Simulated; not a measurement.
# Charge state +2 of Cu_i (void) in MgF2 (P4_2/mnm)

Aim: the structure, spin and electronic states of Cu_i (void) in MgF2 (P4_2/mnm) with charge +2. The model is a cell of 72 host atoms with 1 Cu put in.

Method: plane-wave PAW DFT, PBEsol; relaxation and single points of a defect supercell at fixed charge in a uniform background.

## Step 1: The structure

The cell holds 73 atoms: 24 Mg, 48 F and 1 Cu. Cell: a = 9.279 Å, b = 9.279 Å, c = 9.191 Å, α = 90.0°, β = 90.0°, γ = 90.0°. It derives from MgF2 (space group P4_2/mnm). Nearest the centre at fractional (0.000, 0.250, 0.250): Cu73 at 0.00 Å, F6 at 1.84 Å, F45 at 1.84 Å, F40 at 1.84 Å, F11 at 1.84 Å, Mg26 at 2.44 Å, Mg8 at 2.44 Å, Mg37 at 2.44 Å. The cell carries charge +2.

Structure file:

```xyz
73
Lattice="9.2787 0.0000 0.0000 0.0000 9.2787 0.0000 0.0000 0.0000 9.1909" Properties=species:S:1:pos:R:3 pbc="T T T"
Mg    2.3197    2.3197    1.5318
Mg    0.0000    0.0000    0.0000
F     3.2315    3.2315    0.0000
F     3.7276    0.9118    1.5318
F     1.4079    1.4079    0.0000
F     0.9118    3.7276    1.5318
Mg    2.3197    2.3197    4.5955
Mg    0.0000    0.0000    3.0636
F     3.2315    3.2315    3.0636
F     3.7276    0.9118    4.5955
F     1.4079    1.4079    3.0636
F     0.9118    3.7276    4.5955
Mg    2.3197    2.3197    7.6591
Mg    0.0000    0.0000    6.1273
F     3.2315    3.2315    6.1273
F     3.7276    0.9118    7.6591
F     1.4079    1.4079    6.1273
F     0.9118    3.7276    7.6591
Mg    2.3197    6.9591    1.5318
Mg    0.0000    4.6394    0.0000
F     3.2315    7.8709    0.0000
F     3.7276    5.5512    1.5318
F     1.4079    6.0472    0.0000
F     0.9118    8.3669    1.5318
Mg    2.3197    6.9591    4.5955
Mg    0.0000    4.6394    3.0636
F     3.2315    7.8709    3.0636
F     3.7276    5.5512    4.5955
F     1.4079    6.0472    3.0636
F     0.9118    8.3669    4.5955
Mg    2.3197    6.9591    7.6591
Mg    0.0000    4.6394    6.1273
F     3.2315    7.8709    6.1273
F     3.7276    5.5512    7.6591
F     1.4079    6.0472    6.1273
F     0.9118    8.3669    7.6591
Mg    6.9591    2.3197    1.5318
Mg    4.6394    0.0000    0.0000
F     7.8709    3.2315    0.0000
F     8.3669    0.9118    1.5318
F     6.0472    1.4079    0.0000
F     5.5512    3.7276    1.5318
Mg    6.9591    2.3197    4.5955
Mg    4.6394    0.0000    3.0636
F     7.8709    3.2315    3.0636
F     8.3669    0.9118    4.5955
F     6.0472    1.4079    3.0636
F     5.5512    3.7276    4.5955
Mg    6.9591    2.3197    7.6591
Mg    4.6394    0.0000    6.1273
F     7.8709    3.2315    6.1273
F     8.3669    0.9118    7.6591
F     6.0472    1.4079    6.1273
F     5.5512    3.7276    7.6591
Mg    6.9591    6.9591    1.5318
Mg    4.6394    4.6394    0.0000
F     7.8709    7.8709    0.0000
F     8.3669    5.5512    1.5318
F     6.0472    6.0472    0.0000
F     5.5512    8.3669    1.5318
Mg    6.9591    6.9591    4.5955
Mg    4.6394    4.6394    3.0636
F     7.8709    7.8709    3.0636
F     8.3669    5.5512    4.5955
F     6.0472    6.0472    3.0636
F     5.5512    8.3669    4.5955
Mg    6.9591    6.9591    7.6591
Mg    4.6394    4.6394    6.1273
F     7.8709    7.8709    6.1273
F     8.3669    5.5512    7.6591
F     6.0472    6.0472    6.1273
F     5.5512    8.3669    7.6591
Cu    0.0000    2.3197    2.2977
```

The host's dielectric constants go in as inputs: (2.03, 2.03, 2.06) for the electrons alone, (5.73, 5.73, 4.84) with the ions, from a response run on this crystal (DFPT, PBEsol) at that run's own cell.

The cell's shortest repeat is 9.2 Å.

The run is spin-polarised, with the moment locked to 1 μB.

## Step 2: Relaxation, PBEsol

Random displacements of about 0.05 Å break the site symmetry at the start, so that the relaxation can reach a distorted minimum if there is one. Forces are taken at one point at (¼, ¼, ¼). The cell holds 2 electrons fewer than the neutral one, with a uniform background that keeps it neutral on the whole. The electron count is odd, so at least one spin is unpaired; this run locks the moment at 1 μB.

qp2_M1.relax/input.yaml

```yaml
crystal:
  lattice:
    - [4.63936861, 0.0, 0.0]
    - [0.0, 4.63936861, 0.0]
    - [0.0, 0.0, 3.06364118]
  atoms:
    - { symbol: Mg, position: [0.5, 0.5, 0.5] }
    - { symbol: Mg, position: [0.0, 0.0, 0.0] }
    - { symbol: F, position: [0.69653738, 0.69653738, 0.0] }
    - { symbol: F, position: [0.80346262, 0.19653738, 0.5] }
    - { symbol: F, position: [0.30346262, 0.30346262, 0.0] }
    - { symbol: F, position: [0.19653738, 0.80346262, 0.5] }
  supercell: [2, 2, 3]
  defects: [{ interstitial: { symbol: Cu, position: [0.0, 0.25, 0.25] } }]
total_charge: 2
basis:
  ecutwfc: 420
  xc_grid: 2
hamiltonian:
  xc: pbesol
  pseudopotentials: { kind: paw, paw: { folder: soft_1 }, xc_functional: pbe }
kpoints:
  mp_grid: { grid: [1, 1, 1], shift: [0.25, 0.25, 0.25] }
magnetization:
  spin_polarized: true
  initial_magnetization: 1
  spin_locking: { lock_magnetization: hard }
scf:
  occupations: { method: fixed }
  max_iter: 80
output:
  forces: true
  charged_corrections: { epsilon: [2.03, 2.03, 2.06], static_epsilon: [5.73, 5.73, 4.84] }
relax:
  f_tol: 0.02
  max_steps: 80
  random_displacement: { amplitude: 0.05, seed: 321 }
checkpoint:
  write: "../qp2_M1.relax.run"
  compress: false
  write_wavefunctions: true
  write_every: 100000
```

Started as:

```sh
$ dft run input.yaml --threads 4 --pin off --max-ram 7536MiB --backend cpu --events-out ev --progress --plain --runs-dir out
```

Numbers of over 12 decimals in the logs are rounded to 6 here.

The program printed:

```text
[... repeated set-up lines and file paths are left out, and long positions are rounded to six places ...]
Engine: dft, aarch64-unknown-linux-gnu
Pseudopotentials: kind: paw
Pseudopotential: Mg, paw, valence charge 10, recommended cutoff 420 eV (normal), soft_1/Mg.paw
Pseudopotential: F, paw, valence charge 7, recommended cutoff 420 eV (normal), soft_1/F.paw
Pseudopotential: Cu, paw, valence charge 19, recommended cutoff 420 eV (normal), soft_1/Cu.paw
Functional definition: PBEsol
  exchange = pbesol_x
  correlation = pbesol_c
Crystal: 73 atoms, lattice volume = 791.292 Å³
Basis set: ecut = 420 eV, 15483 PW (Γ), exchange–correlation on 128×128×128 points (8 copies of the dense FFT grid, shifted against one another)
Bands: 370, of which v1, the nominal top of the filled ones, is band 297 counted from 1 (296 counted from 0)
Symmetry: 1 space group operations
k-points: 1
Non-local potential: Mg, projectors of the file, l = 0: 3, l = 1: 2, l = 2: 1
Non-local potential: F, projectors of the file, l = 0: 2, l = 1: 2, l = 2: 1
Non-local potential: Cu, projectors of the file, l = 0: 3, l = 1: 2, l = 2: 3, l = 3: 1
PAW form: soft (Blöchl's): semilocal exchange-correlation on the pseudo side does not see the compensation charge
PAW frozen core: Mg, regenerated for the run's functional, and the local potential with it (the file was generated under x = pbe(κ = 0.804, μ = 0.219515), c = pbe(β = 0.066725))
PAW frozen core: F, regenerated for the run's functional, and the local potential with it (the file was generated under x = pbe(κ = 0.804, μ = 0.219515), c = pbe(β = 0.066725))
PAW frozen core: Cu, regenerated for the run's functional, and the local potential with it (the file was generated under x = pbe(κ = 0.804, μ = 0.219515), c = pbe(β = 0.066725))
PAW one-centre angular grid: Mg, 110 points (default); XC on 64 Gauss nodes
PAW one-centre angular grid: F, 110 points (default); XC on 64 Gauss nodes
PAW one-centre angular grid: Cu, 590 points (default); XC on 64 Gauss nodes
Initial density: superposition of atomic densities (chi_scale 0.1, normalization cell, long waves kept (reshape's long-wave potential 0.89 eV rms))
Starting moments: Σ|m| = 1 μB on 73 of 73 sites
Initial wavefunctions: pseudopotential atomic-orbital guess
Functional: x = pbesol(κ = 0.804, μ = 0.123457), c = pbesol(β = 0.046)
SCF iter   1: F=—  HF=-91065.837588 eV  |F-HF|=—  |Δ(HF+E_count)|=         —  Δρ=7.52e-2 (↑7.07e-2 ↓7.52e-2)  dr2=1.26e2  dr2_m=6.04e-1  M=1.000 μB ∫|m|=1.066 μB  β_m=0.30  ethr=3.10e-3  ⟨swp⟩=5.0  Hψ=2500  notcnv=0  defer=138
preconditioner: auto → Resta (q_TF=auto, 2.600 Å⁻¹)  ε∞=3.1  [insulator: Δε(μ)=0.187 eV  Ē_g=18.245 eV  n_scr=250 (ndim 8)  ℏωp=26.2 eV  f_vac=0.006  ε∞_Penn≈3.1]
spin=Collinear: Resta preconditioning applied to the charge; magnetization (m = ρ↑ − ρ↓) channel mixes plain (no charge-response kernel on spin).
SCF iter   2: F=—  HF=-91036.092749 eV  |F-HF|=—  |Δ(HF+E_count)|=    2.97e1  Δρ=4.26e-2 (↑3.77e-2 ↓4.26e-2)  dr2=4.44e1  dr2_m=4.49e-1  M=1.000 μB ∫|m|=1.073 μB  β_m=0.44  ethr=3.10e-3  ⟨swp⟩=3.0  Hψ=1676  notcnv=0  defer=140
SCF iter   3: F=—  HF=-91025.897231 eV  |F-HF|=—  |Δ(HF+E_count)|=    1.02e1  Δρ=3.88e-2 (↑1.70e-2 ↓3.88e-2)  dr2=2.06e1  dr2_m=1.59e0  M=1.000 μB ∫|m|=1.134 μB  β_m=0.43  ethr=3.10e-3  ⟨swp⟩=3.0  Hψ=1342  notcnv=0  defer=143
SCF iter   4: F=—  HF=-91025.215713 eV  |F-HF|=—  |Δ(HF+E_count)|=   6.82e-1  Δρ=3.94e-2 (↑9.09e-3 ↓3.94e-2)  dr2=1.27e1  dr2_m=2.30e0  M=1.000 μB ∫|m|=1.181 μB  β_m=0.52  ethr=3.10e-3  ⟨swp⟩=2.0  Hψ=1183  notcnv=0  defer=141
SCF iter   5: F=—  HF=-91024.598973 eV  |F-HF|=—  |Δ(HF+E_count)|=   6.17e-1  Δρ=2.39e-2 (↑9.62e-3 ↓2.39e-2)  dr2=7.18e0  dr2_m=5.68e-1  M=1.000 μB ∫|m|=1.092 μB  β_m=0.48  ethr=2.14e-3  ⟨swp⟩=2.0  Hψ=1391  notcnv=0  defer=141
SCF iter   6: F=—  HF=-91024.224248 eV  |F-HF|=—  |Δ(HF+E_count)|=   3.75e-1  Δρ=2.53e-2 (↑5.81e-3 ↓2.53e-2)  dr2=5.49e0  dr2_m=1.03e0  M=1.000 μB ∫|m|=1.154 μB  β_m=0.48  ethr=1.21e-3  ⟨swp⟩=2.5  Hψ=1391  notcnv=0  defer=142
SCF iter   7: F=—  HF=-91024.028478 eV  |F-HF|=—  |Δ(HF+E_count)|=   1.96e-1  Δρ=2.27e-2 (↑3.54e-3 ↓2.27e-2)  dr2=4.48e0  dr2_m=7.78e-1  M=1.000 μB ∫|m|=1.144 μB  β_m=0.48  ethr=9.25e-4  ⟨swp⟩=2.0  Hψ=794  notcnv=0  defer=143
SCF iter   8: F=—  HF=-91023.581672 eV  |F-HF|=—  |Δ(HF+E_count)|=   4.47e-1  Δρ=1.64e-2 (↑1.36e-3 ↓1.64e-2)  dr2=2.41e0  dr2_m=4.36e-1  M=1.000 μB ∫|m|=1.126 μB  β_m=0.41  ethr=7.55e-4  ⟨swp⟩=2.5  Hψ=661  notcnv=0  defer=143
SCF iter   9: F=—  HF=-91023.570751 eV  |F-HF|=—  |Δ(HF+E_count)|=   1.09e-2  Δρ=2.19e-2 (↑5.98e-4 ↓2.19e-2)  dr2=4.00e0  dr2_m=8.83e-1  M=1.000 μB ∫|m|=1.107 μB  β_m=0.60  ethr=4.07e-4  ⟨swp⟩=2.0  Hψ=797  notcnv=0  defer=141
SCF iter  10: F=—  HF=-91023.500241 eV  |F-HF|=—  |Δ(HF+E_count)|=   7.05e-2  Δρ=2.02e-2 (↑8.39e-4 ↓2.02e-2)  dr2=3.45e0  dr2_m=7.68e-1  M=1.000 μB ∫|m|=1.099 μB  β_m=0.80  ethr=4.07e-4  ⟨swp⟩=1.0  Hψ=602  notcnv=0  defer=138
SCF iter  11: F=—  HF=-91023.464906 eV  |F-HF|=—  |Δ(HF+E_count)|=   3.53e-2  Δρ=1.95e-2 (↑7.48e-4 ↓1.95e-2)  dr2=3.31e0  dr2_m=6.68e-1  M=1.000 μB ∫|m|=1.097 μB  β_m=0.70  ethr=4.07e-4  ⟨swp⟩=2.0  Hψ=605  notcnv=0  defer=143
SCF iter  12: F=—  HF=-91023.404976 eV  |F-HF|=—  |Δ(HF+E_count)|=   5.99e-2  Δρ=4.10e-3 (↑4.47e-4 ↓4.10e-3)  dr2=1.49e-1  dr2_m=2.73e-2  M=1.000 μB ∫|m|=1.074 μB  β_m=0.53  ethr=4.07e-4  ⟨swp⟩=1.5  Hψ=698  notcnv=0  defer=142
SCF iter  13: F=—  HF=-91023.429739 eV  |F-HF|=—  |Δ(HF+E_count)|=   2.48e-2  Δρ=1.32e-2 (↑3.15e-4 ↓1.32e-2)  dr2=1.47e0  dr2_m=3.17e-1  M=1.000 μB ∫|m|=1.113 μB  β_m=0.53  ethr=2.52e-5  ⟨swp⟩=2.5  Hψ=854  notcnv=0  defer=143
SCF iter  14: F=—  HF=-91023.406637 eV  |F-HF|=—  |Δ(HF+E_count)|=   2.31e-2  Δρ=8.33e-3 (↑2.23e-4 ↓8.33e-3)  dr2=5.93e-1  dr2_m=1.27e-1  M=1.000 μB ∫|m|=1.090 μB  β_m=0.77  ethr=2.52e-5  ⟨swp⟩=2.5  Hψ=608  notcnv=0  defer=143
SCF iter  15: F=—  HF=-91023.412315 eV  |F-HF|=—  |Δ(HF+E_count)|=   5.68e-3  Δρ=1.40e-2 (↑1.15e-4 ↓1.40e-2)  dr2=1.68e0  dr2_m=3.55e-1  M=1.000 μB ∫|m|=1.080 μB  β_m=0.80  ethr=2.52e-5  ⟨swp⟩=2.5  Hψ=607  notcnv=0  defer=143  recentre
SCF iter  16: F=—  HF=-91023.398692 eV  |F-HF|=—  |Δ(HF+E_count)|=   1.36e-2  Δρ=2.79e-3 (↑1.48e-4 ↓2.79e-3)  dr2=7.00e-2  dr2_m=1.37e-2  M=1.000 μB ∫|m|=1.077 μB  β_m=0.53  ethr=2.52e-5  ⟨swp⟩=2.0  Hψ=700  notcnv=0  defer=143
SCF iter  17: F=—  HF=-91023.399652 eV  |F-HF|=—  |Δ(HF+E_count)|=   9.60e-4  Δρ=5.53e-3 (↑5.78e-5 ↓5.53e-3)  dr2=2.66e-1  dr2_m=5.52e-2  M=1.000 μB ∫|m|=1.082 μB  β_m=0.52  ethr=1.18e-5  ⟨swp⟩=2.0  Hψ=604  notcnv=0  defer=142  recentre
[...]
relax step   3: F+E_penalty+E_count = -91027.10976696 eV  Δ(F+E_penalty+E_count) = -1.890e0 eV  max|allowed force component| = 4.074e-1 eV/Å  Δτ_max = 0.1948 Å  (7 SCF iters, dr2 threshold 1.00e-4 eV, accepted)
relax step   4: F+E_penalty+E_count = -91027.37170638 eV  Δ(F+E_penalty+E_count) = -2.619e-1 eV  max|allowed force component| = 5.463e-1 eV/Å  Δτ_max = 0.2000 Å  (8 SCF iters, dr2 threshold 1.04e-5 eV, accepted)
relax step   5: F+E_penalty+E_count = -91027.53352269 eV  Δ(F+E_penalty+E_count) = -1.618e-1 eV  max|allowed force component| = 5.320e-1 eV/Å  Δτ_max = 0.2000 Å  (8 SCF iters, dr2 threshold 1.87e-5 eV, accepted)
relax step   6: F+E_penalty+E_count = -91027.65176620 eV  Δ(F+E_penalty+E_count) = -1.182e-1 eV  max|allowed force component| = 1.856e-1 eV/Å  Δτ_max = 0.2000 Å  (6 SCF iters, dr2 threshold 1.00e-4 eV, accepted)
relax step   7: F+E_penalty+E_count = -91027.67240997 eV  Δ(F+E_penalty+E_count) = -2.064e-2 eV  max|allowed force component| = 4.562e-2 eV/Å  Δτ_max = 0.0865 Å  (7 SCF iters, dr2 threshold 4.19e-6 eV, accepted)
SCF iter   1: F=—  HF=-91027.671605 eV  |F-HF|=—  |Δ(HF+E_count)|=         —  Δρ=7.00e-4 (↑6.32e-4 ↓7.00e-4)  dr2=2.34e-3  dr2_m=1.61e-3  M=1.000 μB ∫|m|=1.069 μB  β_m=0.30  ethr=1.11e-5  ⟨swp⟩=5.0  Hψ=1417  notcnv=0  defer=143
SCF iter   2: F=—  HF=-91027.671936 eV  |F-HF|=—  |Δ(HF+E_count)|=   3.31e-4  Δρ=4.92e-4 (↑4.43e-4 ↓4.92e-4)  dr2=1.16e-3  dr2_m=7.90e-4  M=1.000 μB ∫|m|=1.069 μB  β_m=0.64  ethr=3.95e-7  ⟨swp⟩=2.0  Hψ=1066  notcnv=0  defer=143
SCF iter   3: F=—  HF=-91027.672337 eV  |F-HF|=—  |Δ(HF+E_count)|=   4.01e-4  Δρ=9.82e-5 (↑5.08e-5 ↓9.82e-5)  dr2=8.45e-5  dr2_m=8.35e-6  M=1.000 μB ∫|m|=1.069 μB  β_m=0.54  ethr=1.96e-7  ⟨swp⟩=2.0  Hψ=1199  notcnv=0  defer=139
SCF iter   4: F=—  HF=-91027.674182 eV  |F-HF|=—  |Δ(HF+E_count)|=   1.85e-3  Δρ=2.89e-5 (↑1.75e-5 ↓2.89e-5)  dr2=8.77e-6  dr2_m=5.53e-7  M=1.000 μB ∫|m|=1.069 μB  β_m=0.56  ethr=1.43e-8  ⟨swp⟩=2.0  Hψ=1196  notcnv=0  defer=138
SCF iter   5: F=—  HF=-91027.674183 eV  |F-HF|=—  |Δ(HF+E_count)|=   1.01e-6  Δρ=1.21e-5 (↑9.11e-6 ↓1.21e-5)  dr2=1.83e-6  dr2_m=1.15e-7  M=1.000 μB ∫|m|=1.069 μB  β_m=0.58  ethr=1.48e-9  ⟨swp⟩=2.0  Hψ=1195  notcnv=0  defer=138
SCF iter   6: F=—  HF=-91027.674184 eV  |F-HF|=—  |Δ(HF+E_count)|=   3.61e-7  Δρ=5.10e-6 (↑2.89e-6 ↓5.10e-6)  dr2=2.79e-7  dr2_m=2.55e-8  M=1.000 μB ∫|m|=1.069 μB  β_m=0.55  ethr=3.09e-10  ⟨swp⟩=2.0  Hψ=1195  notcnv=0  defer=138
SCF iter   7: F=-91027.674184 eV  HF=-91027.674184 eV  |F-HF|=1.22e-8  |Δ(HF+E_count)|=   2.04e-8  Δρ=1.26e-6 (↑1.04e-6 ↓1.26e-6)  dr2=3.40e-8  dr2_m=7.00e-10  M=1.000 μB ∫|m|=1.069 μB  ethr=1.69e-11  ⟨swp⟩=3.0  Hψ=1934  notcnv=0
SCF 8 converged in 7 iterations: F = -91027.674184 eV  dr2 = 3.40e-8
relax step   8: F+E_penalty+E_count = -91027.67418380 eV  Δ(F+E_penalty+E_count) = -1.774e-3 eV  max|allowed force component| = 3.647e-3 eV/Å  Δτ_max = 0.0121 Å  (7 SCF iters, accepted)
NSCF: frozen V_eff on 1 k-points
the band table was solved once a step of the walk had ended and its energy, with any forces and stress, was formed, with the checks that follow a solve (3043 applications of the Hamiltonian). They found nothing against the state; [...]
SCF converged after 7 iterations
Stability checked in part: among states of this total moment the steps that led to this state did not find it unstable. No probe was made; neither looks for a lower state of another moment (fixed_total_moment; see scf.lower_state_search)
Magnetization: 1.0000 μB (297.0000 up, 296.0000 down)
Absolute magnetization: 1.0640 μB (∫|ρ↑−ρ↓|, with the PAW one-centre terms)
Spin contamination: 0.0006 ħ² per cell (⟨S²⟩ above its minimum at these occupations)
Per-site moments (μB) at R_I (Å): [(-0.000102544, 0.790920), (5.529914309348829e-5, 0.816798), (0.000254885, 0.790920), [... 70 left out ...]
Free energy (F): -91027.674184 eV
Harris-Foulkes:  -91027.674184 eV  (|F-HF|=1.22e-8)
Internal energy: -91027.674184 eV  (E = F + TS)
E sigma→0 (E₀):  -91027.674184 eV
Fermi energy:    3.845879 (↑ 3.391788, ↓ 3.845879) eV
--- Per-component energies (eV) ---
  E_band       = -10317.240634
  E_kinetic    = 11487.611020
  E_local      = -72725.312327  (includes V_loc(G=0)·N_el)
  E_nonlocal   = 9777.279035
  E_hartree    = 26007.628213
  E_xc         = -4360.653687
  E_vxc        = -5632.600187  (∫ρ·V_xc dr)
  E_paw        = -18246.657700  (= ΣΔE_a)
  E_vpaw       = -5239.502578  (= ΣTr[D̂ρ^β])
  E_aug_tail   = 0.029076  (compensation charges beyond the density's cutoff)
  E_ewald      = -42971.253959
  E_core_change = 3.656146  (= ΣΔE_core)
  E_smearing   = -0.000000  (= −TS)
  E_closure    = 0.000000  (closes the sum)
  E_deformation_potential = 26.329496  (in the stress; not in F)
  Σ components = -91027.674184   (vs F -91027.674184, Δ=0.00e0)
--- Forces (eV/Å), atoms counted from 1 ---
  atom   1  Mg     0.00000650     0.00148318     0.00023955
  atom   2  Mg    -0.00259120    -0.00038605     0.00131563
  [... 3 atoms left out ...]
  atom   6  F     -0.00096976    -0.00342099     0.00255875
  [... 1 atom left out ...]
  atom   8  Mg    -0.00364766     0.00356552    -0.00137603
  [... 2 atoms left out ...]
  atom  11  F      0.00258221     0.00161205     0.00062510
  atom  12  F     -0.00160321    -0.00183701    -0.00107364
  [... 13 atoms left out ...]
  atom  26  Mg     0.00342553    -0.00286494    -0.00027099
  [... 10 atoms left out ...]
  atom  37  Mg     0.00068544    -0.00246233     0.00004047
  [... 2 atoms left out ...]
  atom  40  F      0.00155453     0.00247222     0.00191126
  [... 4 atoms left out ...]
  atom  45  F     -0.00088995    -0.00239659     0.00099619
  [... 27 atoms left out ...]
  atom  73  Cu    -0.00151861     0.00017475     0.00159049
  max |Σ_I F_I| component: 3.70e-5 eV/Å
--- Charged-cell corrections in eV (Makov–Payne, q = +2.000 e, ε = [5.730, 5.730, 4.840]) ---
  F (periodic)     = -91027.674184  (uncorrected; the corrections below are reported, never added to it)
  E_corr1          = +1.627891  (monopole, q²α_M/2ε̄L, of the cell on which ε is isotropic)
  F Makov-Payne    = -91026.046293  (F + E_corr1; no measured alignment; for a localised charge, not one spread in a band: unchecked)
  no potential alignment in this run, which stands beside a crystal: run the host's input off dft write-host-input, and read the two finished runs by dft place-levels (neither reads a slab, a wire or a sheet, whose cell leaves a vacuum)
--- Band table (eV) ---
  k-point 0 ↑: bands = ["-108.4135", "-68.4850", "-68.4849", "-68.1906", [... 362 left out ...] "18.0929", "18.1284", "18.2010", "18.2174"]
  k-point 0 ↓: bands = ["-107.4834", "-68.4852", "-68.4851", "-68.1907", [... 362 left out ...] "18.0942", "18.1315", "18.2037", "18.2206"]
--- Relaxed structure (8 steps of the walk, 8 accepted, 0 SCFs on fresh bases) ---
  F+E_penalty+E_count = -91027.67418380 eV   max|allowed force component| = 3.647e-3 eV/Å
  atoms:
    - { symbol: Mg, position: [0.269066, 0.253211, 0.157693] }
    - { symbol: Mg, position: [0.002737, 0.000290, -0.003736] }
    [... 3 atoms left out ...]
    - { symbol: F, position: [0.089858, 0.393185, 0.183330] }
    [... 1 atom left out ...]
    - { symbol: Mg, position: [0.004717, -0.039215, 0.332137] }
    [... 2 atoms left out ...]
    - { symbol: F, position: [0.163473, 0.137793, 0.332165] }
    - { symbol: F, position: [0.090088, 0.393572, 0.481541] }
    [... 13 atoms left out ...]
    - { symbol: Mg, position: [-0.005350, 0.538062, 0.332408] }
    [... 10 atoms left out ...]
    - { symbol: Mg, position: [0.730347, 0.245481, 0.157648] }
    [... 2 atoms left out ...]
    - { symbol: F, position: [0.909237, 0.105224, 0.182911] }
    [... 4 atoms left out ...]
    - { symbol: F, position: [0.835887, 0.361067, 0.332233] }
    [... 27 atoms left out ...]
    - { symbol: Cu, position: [-0.000310, 0.249432, 0.332135] }
```

Wall time 5.9 min (4 threads of Arm Neoverse V1, shared host); peak memory 3.3 GiB; 23 min of CPU time.

The steps of the relaxation:

| step | energy less that of the first step (eV) | largest force component (eV/Å) |
| --- | --- | --- |
| 1 | 0.0000 | 3.7332 |
| 2 | -1.8202 | 2.7389 |
| 3 | -3.7103 | 0.4074 |
| 4 | -3.9723 | 0.5463 |
| 5 | -4.1341 | 0.5320 |
| 6 | -4.2523 | 0.1856 |
| 7 | -4.2730 | 0.0456 |
| 8 | -4.2748 | 0.0036 |

The atoms that moved most (Å, from the sites as typed, ahead of the random displacement, the mean shift of all atoms taken out):

| atom | dx | dy | dz | length |
| --- | --- | --- | --- | --- |
| Cu73 | 0.000 | 0.000 | 0.754 | 0.754 |
| Mg8 | 0.047 | -0.359 | -0.012 | 0.362 |
| Mg26 | -0.047 | 0.358 | -0.009 | 0.362 |
| F46 | 0.076 | 0.075 | -0.174 | 0.204 |
| Mg37 | -0.179 | -0.037 | -0.084 | 0.201 |
| Mg1 | 0.180 | 0.035 | -0.083 | 0.201 |
| F12 | -0.073 | -0.070 | -0.170 | 0.198 |
| Mg7 | 0.179 | 0.036 | 0.063 | 0.193 |

The largest force component ends at 0.0036 eV/Å, within the tolerance of 0.02 eV/Å. The energy fell by 4.27 eV, counted from the randomly displaced start.

Neighbours of Cu73 at the end:

| atom | distance (Å) |
| --- | --- |
| F11 | 1.839 |
| F45 | 1.839 |
| F6 | 2.086 |
| F46 | 2.086 |
| F40 | 2.092 |
| F12 | 2.092 |
| Mg26 | 2.679 |
| Mg8 | 2.679 |

[end of part 1 of 2]

[Logs are printed without paths, hosts, clocks, repeated set-up lines and the standing remarks that a program may print on its own settings, such as how far it seeks lower states.]

[Hosts, paths, dates, database ids (printed as entryN), source tags and the programs' standing remarks are cut or masked in the printed files.]

[A defect's name tells the site on which it was built; relaxed atoms can leave that site.]

[For some hosts the program warned that the k-mesh of the response run may be too coarse for force constants and the static dielectric constant; such warnings are not shown here.]
